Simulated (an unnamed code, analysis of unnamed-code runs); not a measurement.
**The vacancy V_Al in AlAs (F-43m) at charge 0**

How does the lattice of AlAs (F-43m) respond to V_Al at charge 0, and which states lie at the filling edge? The model is a cell of 64 host atoms with 1 Al taken out.

Calculated with the unnamed code; plane-wave PAW DFT, PBE; relaxation and single points of a defect supercell.

### 1. Starting point

The cell holds 63 atoms: 31 Al and 32 As. Its edges and angles: a = 11.456 Å, b = 11.456 Å, c = 11.456 Å, α = 90.0°, β = 90.0°, γ = 90.0°. It derives from AlAs (space group F-43m). Nearest the centre at fractional (0.500, 0.500, 0.500): As8 at 2.48 Å, As31 at 2.48 Å, As53 at 2.48 Å, As46 at 2.48 Å, Al58 at 4.05 Å, Al59 at 4.05 Å, Al57 at 4.05 Å, Al19 at 4.05 Å.

Known beforehand: the electronic dielectric constant, 9.50, and the static one, 11.56, from a response run on this crystal (DFPT, PBE) at that run's own cell.

The cell's shortest repeat is 11.5 Å.

The run is spin-polarised, with the moment locked to 3 μB.

### 2. Relaxation, PBE

Each atom starts 0.05 Å or so off its site in a random direction: a symmetric start keeps its symmetry, and would miss off-centre moves and Jahn–Teller distortions. Forces are taken at the zone centre alone. The moment is locked at 3 μB to get this spin state; other moments, where tried, are runs of their own.

File q0_M3.relax_smeared/input.yaml:

```yaml
crystal:
  lattice:
    - [11.45576723, 0.0, 0.0]
    - [0.0, 0.0, -11.45576723]
    - [0.0, 11.45576723, 0.0]
  atoms:
    - { symbol: Al, position: [0.0, 0.0, 0.0] }
    - { symbol: Al, position: [0.0, 0.25, 0.25] }
    - { symbol: Al, position: [0.25, 0.0, 0.25] }
    - { symbol: Al, position: [0.25, 0.25, 0.0] }
    - { symbol: As, position: [0.125, 0.125, 0.375] }
    - { symbol: As, position: [0.125, 0.375, 0.125] }
    - { symbol: As, position: [0.375, 0.125, 0.125] }
    - { symbol: As, position: [0.375, 0.375, 0.375] }
    - { symbol: Al, position: [0.0, 0.0, 0.5] }
    - { symbol: Al, position: [0.0, 0.25, 0.75] }
    - { symbol: Al, position: [0.25, 0.0, 0.75] }
    - { symbol: Al, position: [0.25, 0.25, 0.5] }
    - { symbol: As, position: [0.125, 0.125, 0.875] }
    - { symbol: As, position: [0.125, 0.375, 0.625] }
    - { symbol: As, position: [0.375, 0.125, 0.625] }
    - { symbol: As, position: [0.375, 0.375, 0.875] }
    - { symbol: Al, position: [0.0, 0.5, 0.0] }
    - { symbol: Al, position: [0.0, 0.75, 0.25] }
    - { symbol: Al, position: [0.25, 0.5, 0.25] }
    - { symbol: Al, position: [0.25, 0.75, 0.0] }
    - { symbol: As, position: [0.125, 0.625, 0.375] }
    - { symbol: As, position: [0.125, 0.875, 0.125] }
    - { symbol: As, position: [0.375, 0.625, 0.125] }
    - { symbol: As, position: [0.375, 0.875, 0.375] }
    - { symbol: Al, position: [0.0, 0.5, 0.5] }
    - { symbol: Al, position: [0.0, 0.75, 0.75] }
    - { symbol: Al, position: [0.25, 0.5, 0.75] }
    - { symbol: Al, position: [0.25, 0.75, 0.5] }
    - { symbol: As, position: [0.125, 0.625, 0.875] }
    - { symbol: As, position: [0.125, 0.875, 0.625] }
    - { symbol: As, position: [0.375, 0.625, 0.625] }
    - { symbol: As, position: [0.375, 0.875, 0.875] }
    - { symbol: Al, position: [0.5, 0.0, 0.0] }
    - { symbol: Al, position: [0.5, 0.25, 0.25] }
    - { symbol: Al, position: [0.75, 0.0, 0.25] }
    - { symbol: Al, position: [0.75, 0.25, 0.0] }
    - { symbol: As, position: [0.625, 0.125, 0.375] }
    - { symbol: As, position: [0.625, 0.375, 0.125] }
    - { symbol: As, position: [0.875, 0.125, 0.125] }
    - { symbol: As, position: [0.875, 0.375, 0.375] }
    - { symbol: Al, position: [0.5, 0.0, 0.5] }
    - { symbol: Al, position: [0.5, 0.25, 0.75] }
    - { symbol: Al, position: [0.75, 0.0, 0.75] }
    - { symbol: Al, position: [0.75, 0.25, 0.5] }
    - { symbol: As, position: [0.625, 0.125, 0.875] }
    - { symbol: As, position: [0.625, 0.375, 0.625] }
    - { symbol: As, position: [0.875, 0.125, 0.625] }
    - { symbol: As, position: [0.875, 0.375, 0.875] }
    - { symbol: Al, position: [0.5, 0.5, 0.0] }
    - { symbol: Al, position: [0.5, 0.75, 0.25] }
    - { symbol: Al, position: [0.75, 0.5, 0.25] }
    - { symbol: Al, position: [0.75, 0.75, 0.0] }
    - { symbol: As, position: [0.625, 0.625, 0.375] }
    - { symbol: As, position: [0.625, 0.875, 0.125] }
    - { symbol: As, position: [0.875, 0.625, 0.125] }
    - { symbol: As, position: [0.875, 0.875, 0.375] }
    - { symbol: Al, position: [0.5, 0.75, 0.75] }
    - { symbol: Al, position: [0.75, 0.5, 0.75] }
    - { symbol: Al, position: [0.75, 0.75, 0.5] }
    - { symbol: As, position: [0.625, 0.625, 0.875] }
    - { symbol: As, position: [0.625, 0.875, 0.625] }
    - { symbol: As, position: [0.875, 0.625, 0.625] }
    - { symbol: As, position: [0.875, 0.875, 0.875] }
  host:
    repeats: [2, 2, 2]
    atoms:
      - { symbol: Al, position: [0.0, 0.0, 0.0] }
      - { symbol: Al, position: [0.0, 0.5, 0.5] }
      # ... 6 more atoms of the perfect host
basis:
  ecutwfc: 420
  xc_grid: 2
hamiltonian:
  xc: pbe
kpoints:
  mp_grid: { grid: [1, 1, 1] }
magnetization:
  spin_polarized: true
  initial_magnetization: 3
  spin_locking: { lock_magnetization: hard }
scf:
  occupations: { method: fermi_dirac, width: 0.01 }
  max_iter: 60
output:
  forces: true
  charged_corrections:
    epsilon: 9.5
    static_epsilon: 11.56
    defect_position: [0.5, 0.5, 0.5]
relax:
  f_tol: 0.01
  max_steps: 80
  random_displacement: { amplitude: 0.05, seed: 4179 }
checkpoint:
  write: "../q0_M3.relax_smeared.run"
  compress: false
  write_wavefunctions: true
  write_every: 100000
```

On the command line:

```sh
dft run input.yaml --threads 4 --pin off --max-ram 14131MiB --backend cpu --events-out ev --progress --plain --runs-dir out
```

Numbers of over 12 decimals in the logs are rounded to 6 here.

The program printed:

```text
[... repeated set-up lines and file paths are left out, and long positions are rounded to six places ...]
Engine: dft, aarch64-unknown-linux-gnu
Pseudopotentials: kind: paw
Pseudopotential: Al, paw, valence charge 3, recommended cutoff 420 eV (normal), Al.paw
Pseudopotential: As, paw, valence charge 15, recommended cutoff 420 eV (normal), As.paw
Functional definition: PBE
  parameter kappa = 0.804
  parameter beta = 0.066725
  exchange = pbe_x(kappa = kappa, mu = beta*pi^2/3)
  correlation = pbe_c(beta = beta)
Crystal: 63 atoms, lattice volume = 1503.393 Å³
Basis set: ecut = 420 eV, 29423 PW (Γ), exchange–correlation on 160×160×160 points (8 copies of the dense FFT grid, shifted against one another)
Bands: 351, of which v1, the nominal top of the filled ones, is band 287 counted from 1 (286 counted from 0)
Symmetry: 1 space group operations
k-points: 1
Non-local potential: Al, projectors of the file, l = 0: 2, l = 1: 2, l = 2: 1
Non-local potential: As, projectors of the file, l = 0: 2, l = 1: 2, l = 2: 3, l = 3: 1
PAW form: soft (Blöchl's): semilocal exchange-correlation on the pseudo side does not see the compensation charge
PAW one-centre angular grid: Al, 110 points (default); XC on 64 Gauss nodes
PAW one-centre angular grid: As, 590 points (default); XC on 64 Gauss nodes
Initial density: superposition of atomic densities (chi_scale 0.1, normalization cell)
Starting moments: Σ|m| = 3 μB on 63 of 63 sites
Initial wavefunctions: pseudopotential atomic-orbital guess
Functional: x = pbe(κ = 0.804, μ = 0.219515), c = pbe(β = 0.066725)
SCF iter   1: F=—  HF=-172088.199627 eV  |F-HF|=—  |Δ(HF+E_count)|=         —  Δρ=1.95e-2 (↑1.95e-2 ↓1.88e-2)  dr2=2.88e1  dr2_m=2.42e-1  M=3.000 μB ∫|m|=3.028 μB  β_m=0.30  ethr=3.10e-3  ⟨swp⟩=5.0  Hψ=2456  notcnv=0  defer=86
preconditioner: auto → Resta (q_TF=auto, 2.323 Å⁻¹)  ε∞=4.2  [insulator: Δε(μ)=0.478 eV  Ē_g=8.501 eV  σ=0.010 eV  W_gap=1.00  n_scr=304 (ndim 8)  ℏωp=15.2 eV  f_vac=0.000  D(μ)=0.00/eV (n_scr^D=0)  ε∞_Penn≈4.2]
spin=Collinear: Resta preconditioning applied to the charge; magnetization (m = ρ↑ − ρ↓) channel mixes plain (no charge-response kernel on spin).
SCF iter   2: F=—  HF=-172084.956444 eV  |F-HF|=—  |Δ(HF+E_count)|=    3.24e0  Δρ=1.45e-2 (↑1.45e-2 ↓1.40e-2)  dr2=1.50e1  dr2_m=1.27e-1  M=3.000 μB ∫|m|=3.035 μB  β_m=0.65  ethr=3.10e-3  ⟨swp⟩=1.0  Hψ=808  notcnv=0  defer=100
SCF iter   3: F=—  HF=-172081.922324 eV  |F-HF|=—  |Δ(HF+E_count)|=    3.03e0  Δρ=2.29e-3 (↑2.29e-3 ↓2.29e-3)  dr2=3.41e-1  dr2_m=8.74e-4  M=3.000 μB ∫|m|=3.150 μB  β_m=0.61  ethr=2.62e-3  ⟨swp⟩=2.0  Hψ=846  notcnv=0  defer=116
SCF iter   4: F=—  HF=-172081.860338 eV  |F-HF|=—  |Δ(HF+E_count)|=   6.20e-2  Δρ=1.12e-3 (↑1.12e-3 ↓1.12e-3)  dr2=7.76e-2  dr2_m=1.62e-4  M=3.000 μB ∫|m|=3.176 μB  β_m=0.77  ethr=5.96e-5  ⟨swp⟩=2.5  Hψ=1287  notcnv=0  defer=118
SCF iter   5: F=—  HF=-172081.921287 eV  |F-HF|=—  |Δ(HF+E_count)|=   6.09e-2  Δρ=2.51e-4 (↑2.47e-4 ↓2.51e-4)  dr2=6.32e-3  dr2_m=3.89e-6  M=3.000 μB ∫|m|=3.192 μB  β_m=0.89  ethr=1.35e-5  ⟨swp⟩=2.0  Hψ=848  notcnv=0  defer=118
SCF iter   6: F=—  HF=-172081.930286 eV  |F-HF|=—  |Δ(HF+E_count)|=   9.00e-3  Δρ=1.19e-4 (↑8.45e-5 ↓1.19e-4)  dr2=2.35e-3  dr2_m=1.60e-5  M=3.000 μB ∫|m|=3.191 μB  β_m=0.83  ethr=1.10e-6  ⟨swp⟩=2.0  Hψ=1088  notcnv=0  defer=118
SCF iter   7: F=—  HF=-172081.930654 eV  |F-HF|=—  |Δ(HF+E_count)|=   3.68e-4  Δρ=3.55e-5 (↑3.45e-5 ↓3.55e-5)  dr2=1.37e-4  dr2_m=3.01e-7  M=3.000 μB ∫|m|=3.191 μB  β_m=0.85  ethr=4.10e-7  ⟨swp⟩=2.0  Hψ=1091  notcnv=0  defer=118
SCF iter   8: F=—  HF=-172081.930754 eV  |F-HF|=—  |Δ(HF+E_count)|=   9.98e-5  Δρ=8.62e-6 (↑8.11e-6 ↓8.62e-6)  dr2=6.40e-6  dr2_m=3.21e-8  M=3.000 μB ∫|m|=3.191 μB  β_m=0.80  ethr=2.38e-8  ⟨swp⟩=2.0  Hψ=1108  notcnv=0  defer=118
SCF iter   9: F=-172081.930760 eV  HF=-172081.930759 eV  |F-HF|=1.05e-6  |Δ(HF+E_count)|=   5.46e-6  Δρ=3.13e-6 (↑3.08e-6 ↓3.13e-6)  dr2=7.54e-7  dr2_m=4.16e-9  M=3.000 μB ∫|m|=3.190 μB  ethr=4.36e-10  ⟨swp⟩=4.0  Hψ=2215  notcnv=0
SCF 1 converged in 9 iterations: F = -172081.930760 eV  dr2 = 7.54e-7
  greatest PAW one-centre occupation: 0.999 electrons in one spin orbital (limit 2), on the As atom at site 30 (counted from 0), in its partial waves of l = 2
relax step   1: F+E_penalty+E_count = -172081.93076018 eV  Δ(F+E_penalty+E_count) = +0.000e0 eV  max|allowed force component| = 7.520e-1 eV/Å  Δτ_max = 0.0000 Å  (9 SCF iters, dr2 threshold 2.50e-6 eV, accepted)
[... the SCF cycles and remarks between the steps are left out from here to the last step ...]
relax step   2: F+E_penalty+E_count = -172082.67975430 eV  Δ(F+E_penalty+E_count) = -7.490e-1 eV  max|allowed force component| = 1.569e-1 eV/Å  Δτ_max = 0.0800 Å  (6 SCF iters, dr2 threshold 3.53e-5 eV, accepted)
relax step   3: F+E_penalty+E_count = -172082.72087385 eV  Δ(F+E_penalty+E_count) = -4.112e-2 eV  max|allowed force component| = 1.383e-2 eV/Å  Δτ_max = 0.0388 Å  (6 SCF iters, dr2 threshold 1.54e-6 eV, accepted)
SCF iter   1: F=—  HF=-172082.721073 eV  |F-HF|=—  |Δ(HF+E_count)|=         —  Δρ=1.51e-4 (↑1.30e-4 ↓1.51e-4)  dr2=7.75e-4  dr2_m=1.34e-4  M=3.000 μB ∫|m|=3.199 μB  β_m=0.30  ethr=1.32e-6  ⟨swp⟩=6.0  Hψ=1724  notcnv=0  defer=119
SCF iter   2: F=—  HF=-172082.721104 eV  |F-HF|=—  |Δ(HF+E_count)|=   3.15e-5  Δρ=1.08e-4 (↑9.63e-5 ↓1.08e-4)  dr2=3.91e-4  dr2_m=7.04e-5  M=3.000 μB ∫|m|=3.199 μB  β_m=0.65  ethr=1.35e-7  ⟨swp⟩=2.0  Hψ=905  notcnv=0  defer=119
SCF iter   3: F=—  HF=-172082.721171 eV  |F-HF|=—  |Δ(HF+E_count)|=   6.71e-5  Δρ=1.28e-5 (↑1.15e-5 ↓1.28e-5)  dr2=8.03e-6  dr2_m=6.86e-7  M=3.000 μB ∫|m|=3.199 μB  β_m=0.72  ethr=6.83e-8  ⟨swp⟩=2.0  Hψ=1079  notcnv=0  defer=119
SCF iter   4: F=—  HF=-172082.721180 eV  |F-HF|=—  |Δ(HF+E_count)|=   8.67e-6  Δρ=4.04e-6 (↑3.76e-6 ↓4.04e-6)  dr2=1.03e-6  dr2_m=6.32e-8  M=3.000 μB ∫|m|=3.199 μB  β_m=0.75  ethr=1.40e-9  ⟨swp⟩=2.0  Hψ=1069  notcnv=0  defer=119
SCF iter   5: F=—  HF=-172082.721180 eV  |F-HF|=—  |Δ(HF+E_count)|=   4.69e-7  Δρ=1.37e-6 (↑1.26e-6 ↓1.37e-6)  dr2=1.30e-7  dr2_m=6.82e-9  M=3.000 μB ∫|m|=3.199 μB  β_m=0.81  ethr=1.79e-10  ⟨swp⟩=2.0  Hψ=1155  notcnv=0  defer=119
SCF iter   6: F=-172082.721181 eV  HF=-172082.721180 eV  |F-HF|=1.00e-8  |Δ(HF+E_count)|=   8.56e-8  Δρ=4.63e-7 (↑4.63e-7 ↓4.25e-7)  dr2=1.61e-8  dr2_m=4.35e-10  M=3.000 μB ∫|m|=3.199 μB  ethr=1.75e-11  ⟨swp⟩=4.0  Hψ=1863  notcnv=0
SCF 4 converged in 6 iterations: F = -172082.721181 eV  dr2 = 1.61e-8
relax step   4: F+E_penalty+E_count = -172082.72118051 eV  Δ(F+E_penalty+E_count) = -3.067e-4 eV  max|allowed force component| = 6.514e-3 eV/Å  Δτ_max = 0.0157 Å  (6 SCF iters, accepted)
NSCF: frozen V_eff on 1 k-points
the band table was solved once a step of the walk had ended and its energy, with any forces and stress, was formed, with the checks that follow a solve (2817 applications of the Hamiltonian). They found nothing against the state; [...]
SCF converged after 6 iterations
Stability checked in part: among states of this total moment the steps that led to this state did not find it unstable. No probe was made; neither looks for a lower state of another moment (fixed_total_moment; see scf.lower_state_search)
Magnetization: 3.0000 μB (288.0000 up, 285.0000 down)
Absolute magnetization: 3.1780 μB (∫|ρ↑−ρ↓|, with the PAW one-centre terms)
Spin contamination: 0.0082 ħ² per cell (⟨S²⟩ above its minimum at these occupations)
Per-site moments (μB) at R_I (Å): [(0.000681221, 1.022674), (-0.000264832, 1.021416), (-0.00026504, 1.021399), [... 60 left out ...]
Free energy (F): -172082.721181 eV
Harris-Foulkes:  -172082.721180 eV  (|F-HF|=1.00e-8)
Internal energy: -172082.721181 eV  (E = F + TS)
E sigma→0 (E₀):  -172082.721181 eV
Fermi energy:    6.181943 (↑ 6.706490, ↓ 6.052072) eV
--- Per-component energies (eV) ---
  E_band       = -8780.026122
  E_kinetic    = 4008.388954
  E_local      = -68653.632858  (includes V_loc(G=0)·N_el)
  E_nonlocal   = -21133.786498
  E_hartree    = 36567.497057
  E_xc         = -3754.528481
  E_vxc        = -3418.878401  (∫ρ·V_xc dr)
  E_paw        = -73231.381959  (= ΣΔE_a)
  E_vpaw       = 7282.886324  (= ΣTr[D̂ρ^β])
  E_aug_tail   = 0.000216  (compensation charges beyond the density's cutoff)
  E_ewald      = -45885.277612
  E_smearing   = -0.000000  (= −TS)
  E_closure    = -0.000000  (closes the sum)
  Σ components = -172082.721181   (vs F -172082.721181, Δ=0.00e0)
--- Forces (eV/Å), atoms counted from 1 ---
  atom   1  Al    -0.00038150    -0.00015277    -0.00004150
  atom   2  Al    -0.00174611    -0.00026154     0.00053265
  [... 5 atoms left out ...]
  atom   8  As    -0.00302187    -0.00324970     0.00336619
  [... 3 atoms left out ...]
  atom  12  Al    -0.00049923     0.00399752     0.00067399
  [... 6 atoms left out ...]
  atom  19  Al     0.00021224    -0.00008346    -0.00651439
  [... 7 atoms left out ...]
  atom  27  Al     0.00017416    -0.00001848     0.00402301
  atom  28  Al     0.00040099    -0.00478007    -0.00036133
  [... 2 atoms left out ...]
  atom  31  As    -0.00323170     0.00353984    -0.00374056
  [... 12 atoms left out ...]
  atom  44  Al     0.00082019    -0.00525647     0.00036760
  [... 1 atom left out ...]
  atom  46  As     0.00336354     0.00284989     0.00317366
  [... 3 atoms left out ...]
  atom  50  Al    -0.00557500    -0.00038181    -0.00042902
  [... 2 atoms left out ...]
  atom  53  As     0.00292820    -0.00399638    -0.00336857
  [... 10 atoms left out ...]
  max |Σ_I F_I| component: 1.08e-5 eV/Å
--- Band table (eV) ---
  k-point 0 ↑: bands = ["-28.5425", "-28.5423", "-28.5423", "-28.5423", [... 343 left out ...] "11.4347", "11.4530", "11.4530", "11.4531"]
  k-point 0 ↓: bands = ["-28.5318", "-28.5316", "-28.5316", "-28.5316", [... 343 left out ...] "11.4535", "11.4634", "11.4634", "11.4635"]
--- Relaxed structure (4 steps of the walk, 4 accepted, 0 SCFs on fresh bases) ---
  F+E_penalty+E_count = -172082.72118051 eV   max|allowed force component| = 6.514e-3 eV/Å
  atoms:
    - { symbol: Al, position: [-0.000161, -0.000151, -0.000403] }
    - { symbol: Al, position: [-0.000330, 0.250055, 0.249785] }
    [... 5 atoms left out ...]
    - { symbol: As, position: [0.375491, 0.375517, 0.375277] }
    [... 3 atoms left out ...]
    - { symbol: Al, position: [0.251274, 0.251299, 0.499551] }
    [... 6 atoms left out ...]
    - { symbol: Al, position: [0.251266, 0.499740, 0.251025] }
    [... 7 atoms left out ...]
    - { symbol: Al, position: [0.251274, 0.499886, 0.748145] }
    - { symbol: Al, position: [0.251277, 0.748388, 0.499650] }
    [... 2 atoms left out ...]
    - { symbol: As, position: [0.375505, 0.624162, 0.623922] }
    [... 12 atoms left out ...]
    - { symbol: Al, position: [0.748367, 0.251316, 0.499662] }
    [... 1 atom left out ...]
    - { symbol: As, position: [0.624139, 0.375545, 0.623915] }
    [... 3 atoms left out ...]
    - { symbol: Al, position: [0.499906, 0.748376, 0.251055] }
    [... 2 atoms left out ...]
    - { symbol: As, position: [0.624139, 0.624150, 0.375311] }
    [... 10 atoms left out ...]
```

Wall time 98 s (4 threads of Arm Neoverse V1, shared host); peak memory 3 GiB; 6.4 min of CPU time.

Step by step:

```csv
step,energy less that of the first step (eV),largest force component (eV/Å)
1,0.0000,0.7520
2,-0.7490,0.1569
3,-0.7901,0.0138
4,-0.7904,0.0065
```

The atoms that moved most (Å, from the sites as typed, ahead of the random displacement, the mean shift of all atoms taken out):

```csv
atom,dx,dy,dz,length
Al50,0.001,0.017,0.017,0.024
Al44,-0.017,0.001,-0.017,0.024
Al51,-0.017,0.017,-0.001,0.024
Al58,-0.017,-0.017,0.000,0.024
Al34,-0.001,0.017,-0.017,0.024
Al28,0.017,0.001,0.017,0.024
Al42,0.001,-0.017,-0.017,0.024
Al57,0.000,-0.017,0.017,0.024
```

The largest force component ends at 0.0065 eV/Å, within the tolerance of 0.01 eV/Å. The energy fell by 0.79 eV, counted from the randomly displaced start.

The atoms nearest to the centre after the run:

| atom | distance (Å) |
| --- | --- |
| As46 | 2.464 |
| As31 | 2.464 |
| As53 | 2.467 |
| As8 | 2.472 |
| Al58 | 4.022 |
| Al57 | 4.022 |
| Al59 | 4.024 |
| Al42 | 4.025 |
| Al27 | 4.025 |
| Al44 | 4.026 |
| Al28 | 4.027 |
| Al51 | 4.028 |
| Al50 | 4.029 |
| Al12 | 4.029 |
| Al34 | 4.031 |
| Al19 | 4.032 |

[end of part 1 of 3]

[Logs are printed without paths, hosts, clocks, repeated set-up lines and the standing remarks that a program may print on its own settings, such as how far it seeks lower states.]

[Hosts, paths, dates, database ids (printed as entryN), source tags and the programs' standing remarks are cut or masked in the printed files.]

[A defect's name tells the site on which it was built; relaxed atoms can leave that site.]

[For some hosts the program warned that the k-mesh of the response run may be too coarse for force constants and the static dielectric constant; such warnings are not shown here.]
